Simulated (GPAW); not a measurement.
# The (100) face of bcc Na (8-atom slab): surface electronic structure, part 2 of 5

How far below the vacuum do the levels of the (100) face of bcc Na (8-atom slab) lie, and where along the normal do they sit?

GPAW 26.7.0; DFT, PBEsol, PAW datasets of GPAW, plane waves, scalar-relativistic.

So far: Starting point; The crystal that the slab is cut from.

**3. Relaxation**

System of this step: Na. The cell holds 8 atoms: 8 Na. Its edges and angles: a = 4.282 Å, b = 4.282 Å, c = 27.987 Å, α = 90.0°, β = 90.0°, γ = 90.0°. It derives from Na. How the cell was made: stoichiometric; both faces alike. Regions: L1, 1 atom (1 Na); L2, 1 atom (1 Na); L3, 1 atom (1 Na); mid, 2 atoms (2 Na); rest, 3 atoms (3 Na). Vacuum lies along c.

The cut or typed positions aren't at rest, and spectra shift with geometry, so the relaxation comes first. 2 atoms are held to stand for the bulk.

The input, run.py:

```python
import json
import numpy as np
from ase import Atoms
from ase.parallel import paropen
from gpaw import GPAW, PW, FermiDirac, Mixer, MixerDif, setup_paths
from ase.constraints import FixAtoms
from ase.optimize import BFGS

setup_paths.insert(0, '.')
atoms = Atoms(['Na', 'Na', 'Na', 'Na', 'Na', 'Na', 'Na', 'Na'],
              cell=[[4.282, 0.0, 0.0], [0.0, 4.282, 0.0], [0.0, 0.0, 27.987]],
              scaled_positions=[[1.0, 1.0, 0.767749], [0.5, 0.5, 0.69125], [1.0, 1.0, 0.61475], [0.5, 0.5, 0.53825], [1.0, 1.0, 0.46175], [0.5, 0.5, 0.38525], [1.0, 1.0, 0.30875], [0.5, 0.5, 0.232251]],
              pbc=(True, True, True))
params = dict(mode=PW(420),
              xc='PBEsol',
              kpts={'size': (8, 8, 1), 'gamma': True},
              occupations=FermiDirac(0.05),
              nbands=-8,
              maxiter=200,
              txt='gs.txt',
              mixer=Mixer(0.05, 8, 80))
atoms.set_constraint(FixAtoms([3, 4]))
atoms.calc = calc = GPAW(**params)
opt = BFGS(atoms, trajectory='relax.traj', logfile='relax.log')
done = opt.run(fmax=0.03, steps=45)
atoms.get_potential_energy()
ef = calc.get_fermi_level()
nk, ns = len(calc.get_ibz_k_points()), calc.get_number_of_spins()
out = dict(free=atoms.get_potential_energy(force_consistent=True), ef=ef, nel=calc.get_number_of_electrons(), cell=atoms.cell[:], frac=atoms.get_scaled_positions(wrap=False),
           eig=[[calc.get_eigenvalues(k, s) for k in range(nk)] for s in range(ns)], forces=atoms.get_forces(apply_constraint=False), done=bool(done))
out['v'] = calc.get_electrostatic_potential().mean(axis=(0, 1))
with paropen('out.json', 'w') as f:
    json.dump(out, f, default=lambda a: a.tolist())
```

Started as:

```bash
$ gpaw-setup -f PBEsol Na > setup.log
$ OMP_NUM_THREADS=1 mpirun -n 4 gpaw python run.py > run.log
```

Output:

```text
__  _  _
 | _ |_)|_||  |
 |__||  | ||/\| - 26.7.0

units:  Angstrom and eV
cores:  4
OpenMP: True

Versions:

Paths:

Git-hashes:

OMP_NUM_THREADS: 1

Environment variables:
  GPAW_CPUPY:          False
  GPAW_DEBUG:          False
  GPAW_MPI_BACKEND:    cgpaw
  GPAW_MPI_OPTIONS:    None
  GPAW_NO_C_EXTENSION: False
  GPAW_NO_GPU_MPI:     False
  GPAW_TRACE:          False
  GPAW_USE_GPUS:       False

Input parameters:
  mode=PW(ecut=420.0),
  kpts=MonkhorstPack(size=(8, 8, 1), gamma=True),
  maxiter=200,
  mixer=Pulay(name='pulay', nmaxold=8, beta=0.05, weight=80, sigma=0.015, g_ss=None),
  nbands=-8,
  occupations=Occupations(name='fermi-dirac', width=0.05, fixmagmom=False),
  xc=XC(name='PBEsol')

Diagonalizing LCAO Hamiltonian
Converting LCAO to pw mode
    .----------.
   /|          |
  / |          |
 *  |          |
 |  |          |
 |  |          |
 |  |          |
 |  |          |
 |  |          |
 |  |          |
 |  |          |
 Na |          |
 |  |   Na     |
 |  |          |
 |  |          |
 |  |          |
 Na |          |
 |  |   Na     |
 |  |          |
 |  |          |
 |  |          |
 Na |          |
 |  |   Na     |
 |  |          |
 |  |          |
 |  |          |
[...]
Na |          |
 |  |   Na     |
[...]
|  .----------.
 | /          /
 |/          /
 *----------*

Atoms  # Å, Bohr magnetons
|   | symbol |        x |        y |         z |    initial magnetic moments |
|---|--------|----------|----------|-----------|-----------------------------|
| 0 |     Na | 4.282000 | 4.282000 | 21.486991 | ( 0.0000,  0.0000,  0.0000) |
| 1 |     Na | 2.141000 | 2.141000 | 19.346014 | ( 0.0000,  0.0000,  0.0000) |
| 2 |     Na | 4.282000 | 4.282000 | 17.205008 | ( 0.0000,  0.0000,  0.0000) |
| 3 |     Na | 2.141000 | 2.141000 | 15.064003 | ( 0.0000,  0.0000,  0.0000) |
| 4 |     Na | 4.282000 | 4.282000 | 12.922997 | ( 0.0000,  0.0000,  0.0000) |
| 5 |     Na | 2.141000 | 2.141000 | 10.781992 | ( 0.0000,  0.0000,  0.0000) |
| 6 |     Na | 4.282000 | 4.282000 |  8.640986 | ( 0.0000,  0.0000,  0.0000) |
| 7 |     Na | 2.141000 | 2.141000 |  6.500009 | ( 0.0000,  0.0000,  0.0000) |

Unit cell  # Å
| periodic |        x |        y |         z |   lengths |    angles |
|----------|----------|----------|-----------|-----------|-----------|
|      yes | 4.282000 | 0.000000 |  0.000000 |  4.282000 | 90.000000 |
|      yes | 0.000000 | 4.282000 |  0.000000 |  4.282000 | 90.000000 |
|      yes | 0.000000 | 0.000000 | 27.987000 | 27.987000 | 90.000000 |

Number of symmetries: 8
Symmetry operations  # r_c * U_cc + t_c -> r_c
|   | kind |            matrix            |
|---|------|------------------------------|
| 0 |  E   |  1, 0, 0,  0, 1, 0,  0, 0, 1 |
| 1 |  σ   |  1, 0, 0,  0,-1, 0,  0, 0, 1 |
| 2 |  σ   |  0, 1, 0,  1, 0, 0,  0, 0, 1 |
| 3 |  C4  |  0, 1, 0, -1, 0, 0,  0, 0, 1 |
| 4 |  C4  |  0,-1, 0,  1, 0, 0,  0, 0, 1 |
| 5 |  σ   |  0,-1, 0, -1, 0, 0,  0, 0, 1 |
| 6 |  σ   | -1, 0, 0,  0, 1, 0,  0, 0, 1 |
| 7 |  C2  | -1, 0, 0,  0,-1, 0,  0, 0, 1 |

BZ-sampling:
  Number of BZ points: 64
  Number of IBZ points: 15

  Monkhorst-Pack size: [8, 8, 1]
  Monkhorst-Pack shift: [0.0625, 0.0625, 0.0]

K-points  # in reciprocal-cell coordinates
|     |                                coordinates |     weight |
|-----|--------------------------------------------|------------|
|   0 | (  0.00000000,   0.00000000,   0.00000000) | 0.01562500 |
|   1 | (  0.12500000,   0.00000000,   0.00000000) | 0.06250000 |
|   2 | (  0.12500000,   0.12500000,   0.00000000) | 0.06250000 |
|   3 | (  0.25000000,   0.00000000,   0.00000000) | 0.06250000 |
|   4 | (  0.25000000,   0.12500000,   0.00000000) | 0.12500000 |
|   5 | (  0.25000000,   0.25000000,   0.00000000) | 0.06250000 |
|   6 | (  0.37500000,   0.00000000,   0.00000000) | 0.06250000 |
|   7 | (  0.37500000,   0.12500000,   0.00000000) | 0.12500000 |
|   8 | (  0.37500000,   0.25000000,   0.00000000) | 0.12500000 |
|   9 | (  0.37500000,   0.37500000,   0.00000000) | 0.06250000 |
| ... |                                            |            |
|  14 | (  0.50000000,   0.50000000,   0.00000000) | 0.01562500 |

Plane wave coefficients: 10084
Cutoff: 420.0 eV

Spin-components: 1 (collinear spins)
Bands:           36
Projectors:      40
Spin-degeneracy: 2
Datatype:        complex128

  Storage: CPU
  Wave functions: 86_097_600 bytes (21_524_400 per core)
  Projectors: 52_615_200 bytes (13_153_800 per core)

Parallelization:
  kpt:    4
  domain: 1
  band:   1

Density:
  Valence electrons: 56.0
  Components: 1
  Grid points: [ 21  21 135]
  Charge: 0.0  # |e|

Potential:
  Grid points: [ 21  21 135]

species:
  Na:
    name:    Sodium
    Z:       11.0
    valence: 7
    core:    4
    charge:  0.0  # [|e|]
    compensation charges:
      type: gauss
      rc: 0.37  # [Å]
      lmax: 2
    cutoffs:
      filter: 2.17  # [Å]
      core: 2.59  # [Å]
    projectors
    | kind |    occ | energy [eV] | rcut [Å] |
    |------|--------|-------------|----------|
    |   3s |  1.000 |      -2.705 |    1.201 |
    |   2p |  6.000 |     -28.654 |    1.217 |
    |   3p |  0.000 |      -0.730 |    1.217 |
    |    s |        |      24.506 |    1.201 |
    |    d |        |       0.000 |    1.238 |

    Using partial waves for Na as LCAO basis

Reference energy: -35263.860166  # eV

eigensolver:
  PPCG
  Converge bands: occupied
  niter=2

density mixing:
  Pulay-Mixer
  Linear mixing parameters: 0.05
  Old densities: 8
  Fourier metric: weight=80, sigma=0.015

occupation numbers:
  Fermi-Dirac:
    width: 0.0500  # eV

poisson solver:
  ecut: 3360.0  # eV

xc functional:
  name: PBEsol with 2 nearest neighbor stencil

Initialization done in: 3.088 s

convergence criteria:
- Maximum [total energy] change in last 3 cyles: 0.0005 eV / valence electron
- Maximum integral of absolute [dens]ity change: 0.0001 electrons / valence electron
- Maximum integral of absolute [eigenst]ate change: 4e-08 eV^2 / valence electron
maximum number of iterations: 200

SCF iterations
|iter     |     time |      energy | eigst |  dens |
|---------|----------|-------------|-------|-------|
|iter:   1|       0s |  -10.836605 | -0.52 |       |
|iter:   2|       4s |  -10.786263 | -2.18 | -1.53 |
|iter:   3|       7s |  -10.768821 | -3.19 | -1.61 |
|iter:   4|      10s |  -10.720623 | -3.04 | -1.64 |
|iter:   5|      13s |  -10.711412 | -3.51 | -1.87 |
|iter:   6|      16s |  -10.712030c| -3.34 | -2.04 |
|iter:   7|      20s |  -10.710924c| -4.01 | -2.41 |
|iter:   8|      23s |  -10.710726c| -4.56 | -2.75 |
[...]
|        x |       y |        z |
|----------|---------|----------|
|  0.00000 | 0.00000 | -0.04907 |  # Na   0
|  0.00000 | 0.00000 | -0.00064 |  # Na   1
|  0.00000 | 0.00000 |  0.01914 |  # Na   2
|  0.00000 | 0.00000 |  0.00375 |  # Na   3
|  0.00000 | 0.00000 | -0.00377 |  # Na   4
|  0.00000 | 0.00000 | -0.01918 |  # Na   5
|  0.00000 | 0.00000 |  0.00062 |  # Na   6
| -0.00000 | 0.00000 |  0.04909 |  # Na   7

Force computation time: 0.506  # s
    .----------.
   /|          |
  / |          |
 *  |          |
[...]
Na |          |
 |  |   Na     |
[...]
Na |          |
 |  |   Na     |
[...]
Na |          |
 |  |   Na     |
[...]
Na |          |
 |  |   Na     |
[...]
|  .----------.
 | /          /
 |/          /
 *----------*

Atoms  # Å, Bohr magnetons
|   | symbol |        x |        y |         z |    initial magnetic moments |
|---|--------|----------|----------|-----------|-----------------------------|
[...]
Unit cell  # Å
| periodic |        x |        y |         z |   lengths |    angles |
|----------|----------|----------|-----------|-----------|-----------|
|      yes | 4.282000 | 0.000000 |  0.000000 |  4.282000 | 90.000000 |
|      yes | 0.000000 | 4.282000 |  0.000000 |  4.282000 | 90.000000 |
|      yes | 0.000000 | 0.000000 | 27.987000 | 27.987000 | 90.000000 |

Initialization done in: 0.738 s

convergence criteria:
- Maximum [total energy] change in last 3 cyles: 0.0005 eV / valence electron
- Maximum integral of absolute [dens]ity change: 0.0001 electrons / valence electron
- Maximum integral of absolute [eigenst]ate change: 4e-08 eV^2 / valence electron
maximum number of iterations: 200

SCF iterations
|iter     |     time |      energy | eigst |  dens |
|---------|----------|-------------|-------|-------|
|iter:   1|      56s |  -11.578997 | -1.14 |       |
|iter:   2|      58s |  -11.193158 | -2.69 | -1.32 |
|iter:   3|      61s |  -10.740517 | -2.51 | -1.46 |
|iter:   4|      64s |  -10.721147 | -3.52 | -2.06 |
|iter:   5|      67s |  -10.716634c| -3.89 | -2.24 |
|iter:   6|      70s |  -10.718643c| -3.87 | -2.35 |
|iter:   7|      72s |  -10.714121c| -4.63 | -2.41 |
|iter:   8|      75s |  -10.716201c| -4.31 | -2.61 |
|iter:   9|      78s |  -10.712404c| -4.60 | -2.45 |
|iter:  10|      81s |  -10.712382c| -5.51 | -3.20 |
|iter:  11|      84s |  -10.712656c| -5.86 | -3.32 |
|iter:  12|      87s |  -10.712424c| -6.07 | -3.36 |
|iter:  13|      89s |  -10.712447c| -7.38 | -4.16c|
|iter:  14|      92s |  -10.712444c| -7.77c| -4.32c|

Converged in 14 steps
SCF loop duration: 38.813 s (2.772 s/step)
Energy contributions relative to reference atoms: (reference = -35263.860166)

Energy contributions:
  Kinetic:           7.787333
  Coulomb:          -7.108016
  Zero:             -0.271947
  External:          0.000000
  Xc:              -11.105396
  Entropy:          -0.028836
  Spinorbit:         0.000000
  ----------------------------
  Free energy:     -10.726862
  Extrapolated:    -10.712444

dipole moment: (-16.064296, -16.064296, -0.000015)  # |e|*Ang

Fermi level: -0.911
Eigenvalues  # (at kpt = [0.000, 0.000, 0.000])
| band index |      eig [eV] | occ [0-2] |
|------------|---------------|-----------|
[...]
|        ... |               |           |
[...]
No gap
No difference between direct/indirect transitions

Forces  # eV/Ang
|        x |       y |        z |
|----------|---------|----------|
[...]
Force computation time: 0.511  # s
    .----------.
   /|          |
  / |          |
 *  |          |
[...]
Na |          |
 |  |   Na     |
[...]
Na |          |
 |  |   Na     |
[...]
Na |          |
 |  |   Na     |
[...]
|  |          |
 |  |          |
 Na |   Na     |
 |  |          |
 |  |          |
 |  |          |
 |  |          |
 |  |          |
 |  |          |
 |  .----------.
 | /          /
 |/          /
 *----------*

Atoms  # Å, Bohr magnetons
|   | symbol |        x |        y |         z |    initial magnetic moments |
|---|--------|----------|----------|-----------|-----------------------------|
| 0 |     Na | 4.282000 | 4.282000 | 21.381894 | ( 0.0000,  0.0000,  0.0000) |
| 1 |     Na | 2.141000 | 2.141000 | 19.344236 | ( 0.0000,  0.0000,  0.0000) |
| 2 |     Na | 4.282000 | 4.282000 | 17.245944 | ( 0.0000,  0.0000,  0.0000) |
| 3 |     Na | 2.141000 | 2.141000 | 15.064003 | ( 0.0000,  0.0000,  0.0000) |
| 4 |     Na | 4.282000 | 4.282000 | 12.922997 | ( 0.0000,  0.0000,  0.0000) |
| 5 |     Na | 2.141000 | 2.141000 | 10.740987 | ( 0.0000,  0.0000,  0.0000) |
| 6 |     Na | 4.282000 | 4.282000 |  8.642734 | ( 0.0000,  0.0000,  0.0000) |
| 7 |     Na | 2.141000 | 2.141000 |  6.605131 | ( 0.0000,  0.0000,  0.0000) |

Unit cell  # Å
| periodic |        x |        y |         z |   lengths |    angles |
|----------|----------|----------|-----------|-----------|-----------|
|      yes | 4.282000 | 0.000000 |  0.000000 |  4.282000 | 90.000000 |
|      yes | 0.000000 | 4.282000 |  0.000000 |  4.282000 | 90.000000 |
|      yes | 0.000000 | 0.000000 | 27.987000 | 27.987000 | 90.000000 |

Initialization done in: 0.738 s

convergence criteria:
- Maximum [total energy] change in last 3 cyles: 0.0005 eV / valence electron
- Maximum integral of absolute [dens]ity change: 0.0001 electrons / valence electron
- Maximum integral of absolute [eigenst]ate change: 4e-08 eV^2 / valence electron
maximum number of iterations: 200

SCF iterations
|iter     |     time |      energy | eigst |  dens |
|---------|----------|-------------|-------|-------|
|iter:   1|      96s |  -10.899660 | -1.71 |       |
|iter:   2|      99s |  -10.831064 | -3.33 | -1.70 |
|iter:   3|     101s |  -10.726186 | -3.18 | -1.81 |
|iter:   4|     105s |  -10.719167 | -3.92 | -2.39 |
|iter:   5|     108s |  -10.718810c| -5.14 | -2.63 |
|iter:   6|     110s |  -10.717232c| -4.42 | -2.67 |
|iter:   7|     113s |  -10.717228c| -5.78 | -3.02 |
|iter:   8|     116s |  -10.717254c| -5.21 | -3.05 |
|iter:   9|     119s |  -10.717264c| -6.31 | -3.75 |
|iter:  10|     122s |  -10.717251c| -6.88 | -3.79 |
|iter:  11|     125s |  -10.717254c| -6.86 | -3.96 |
|iter:  12|     130s |  -10.717253c| -7.76c| -4.36c|

Converged in 12 steps
SCF loop duration: 36.091 s (3.008 s/step)
Energy contributions relative to reference atoms: (reference = -35263.860166)

Energy contributions:
  Kinetic:           7.242948
  Coulomb:          -6.727389
  Zero:             -0.272220
  External:          0.000000
  Xc:              -10.946393
  Entropy:          -0.028397
  Spinorbit:         0.000000
  ----------------------------
  Free energy:     -10.731452
  Extrapolated:    -10.717253

dipole moment: (-16.063370, -16.063370, 0.000969)  # |e|*Ang

Fermi level: -0.903
Eigenvalues  # (at kpt = [0.000, 0.000, 0.000])
| band index |      eig [eV] | occ [0-2] |
|------------|---------------|-----------|
[...]
|        ... |               |           |
[...]
|         28 |        -1.645 |     2.000 |
|         29 |        -0.758 |     0.104 |
|         30 |         0.109 |     0.000 |
|         31 |         1.024 |     0.000 |
|         32 |         1.449 |     0.000 |
|         33 |         2.591 |     0.000 |
|         34 |         2.636 |     0.000 |
|         35 |         3.834 |     0.000 |

No gap
No difference between direct/indirect transitions

Forces  # eV/Ang
|       x |       y |        z |
|---------|---------|----------|
| 0.00000 | 0.00000 | -0.00637 |  # Na   0
| 0.00000 | 0.00000 | -0.02077 |  # Na   1
| 0.00000 | 0.00000 | -0.01098 |  # Na   2
| 0.00000 | 0.00000 |  0.00870 |  # Na   3
| 0.00000 | 0.00000 | -0.00820 |  # Na   4
| 0.00000 | 0.00000 |  0.01086 |  # Na   5
| 0.00000 | 0.00000 |  0.02024 |  # Na   6
| 0.00000 | 0.00000 |  0.00609 |  # Na   7

Force computation time: 0.701  # s
```

Elapsed: 2.3 min, on 4 MPI ranks of Intel Xeon Platinum 8259CL at 2.50GHz (Skylake/Cascade Lake), shared host.

Relaxation path:

| step | energy less that of the first step (eV) | largest force (eV/Å) |
| --- | --- | --- |
| 1 | 0.0000 | 0.0490 |
| 2 | -0.0001 | 0.0491 |
| 3 | -0.0021 | 0.0428 |
| 4 | -0.0069 | 0.0208 |

The atoms that moved most (Å):

| atom | dx | dy | dz | length |
| --- | --- | --- | --- | --- |
| Na8 | 0.000 | 0.000 | 0.105 | 0.105 |
| Na1 | 0.000 | 0.000 | -0.105 | 0.105 |
| Na6 | 0.000 | 0.000 | -0.041 | 0.041 |
| Na3 | 0.000 | 0.000 | 0.041 | 0.041 |

Final coordinates:

```
Na
1.0
     4.28200    0.00000    0.00000
     0.00000    4.28200    0.00000
     0.00000    0.00000   27.98700
Na
8
Direct
  0.00000 0.00000 0.76399
  0.50000 0.50000 0.69119
  0.00000 0.00000 0.61621
  0.50000 0.50000 0.53825
  0.00000 0.00000 0.46175
  0.50000 0.50000 0.38378
  0.00000 0.00000 0.30881
  0.50000 0.50000 0.23601
```

This step gave:

* free energy: -10.73 eV
* Fermi energy: -0.9027 eV
* work function, upper face: 2.664 eV
* work function, lower face: 2.664 eV

The relaxation ends 0.9 meV an atom lower, with a reported largest force of 0.021 eV/Å.

(Continued in part 3 of 5.)

[Logs are printed without paths, hosts, clocks, repeated set-up lines and the standing remarks that a program may print on its own settings, such as how far it seeks lower states.]

[Hosts, paths, dates, database ids (printed as entryN), source tags and the programs' standing remarks are cut or masked in the printed files.]

[Maps of the electrostatic potential energy from the unnamed code leave out the sawtooth potential of an applied field or a dipole correction, so their vacuum need not be flat; work functions include it.]
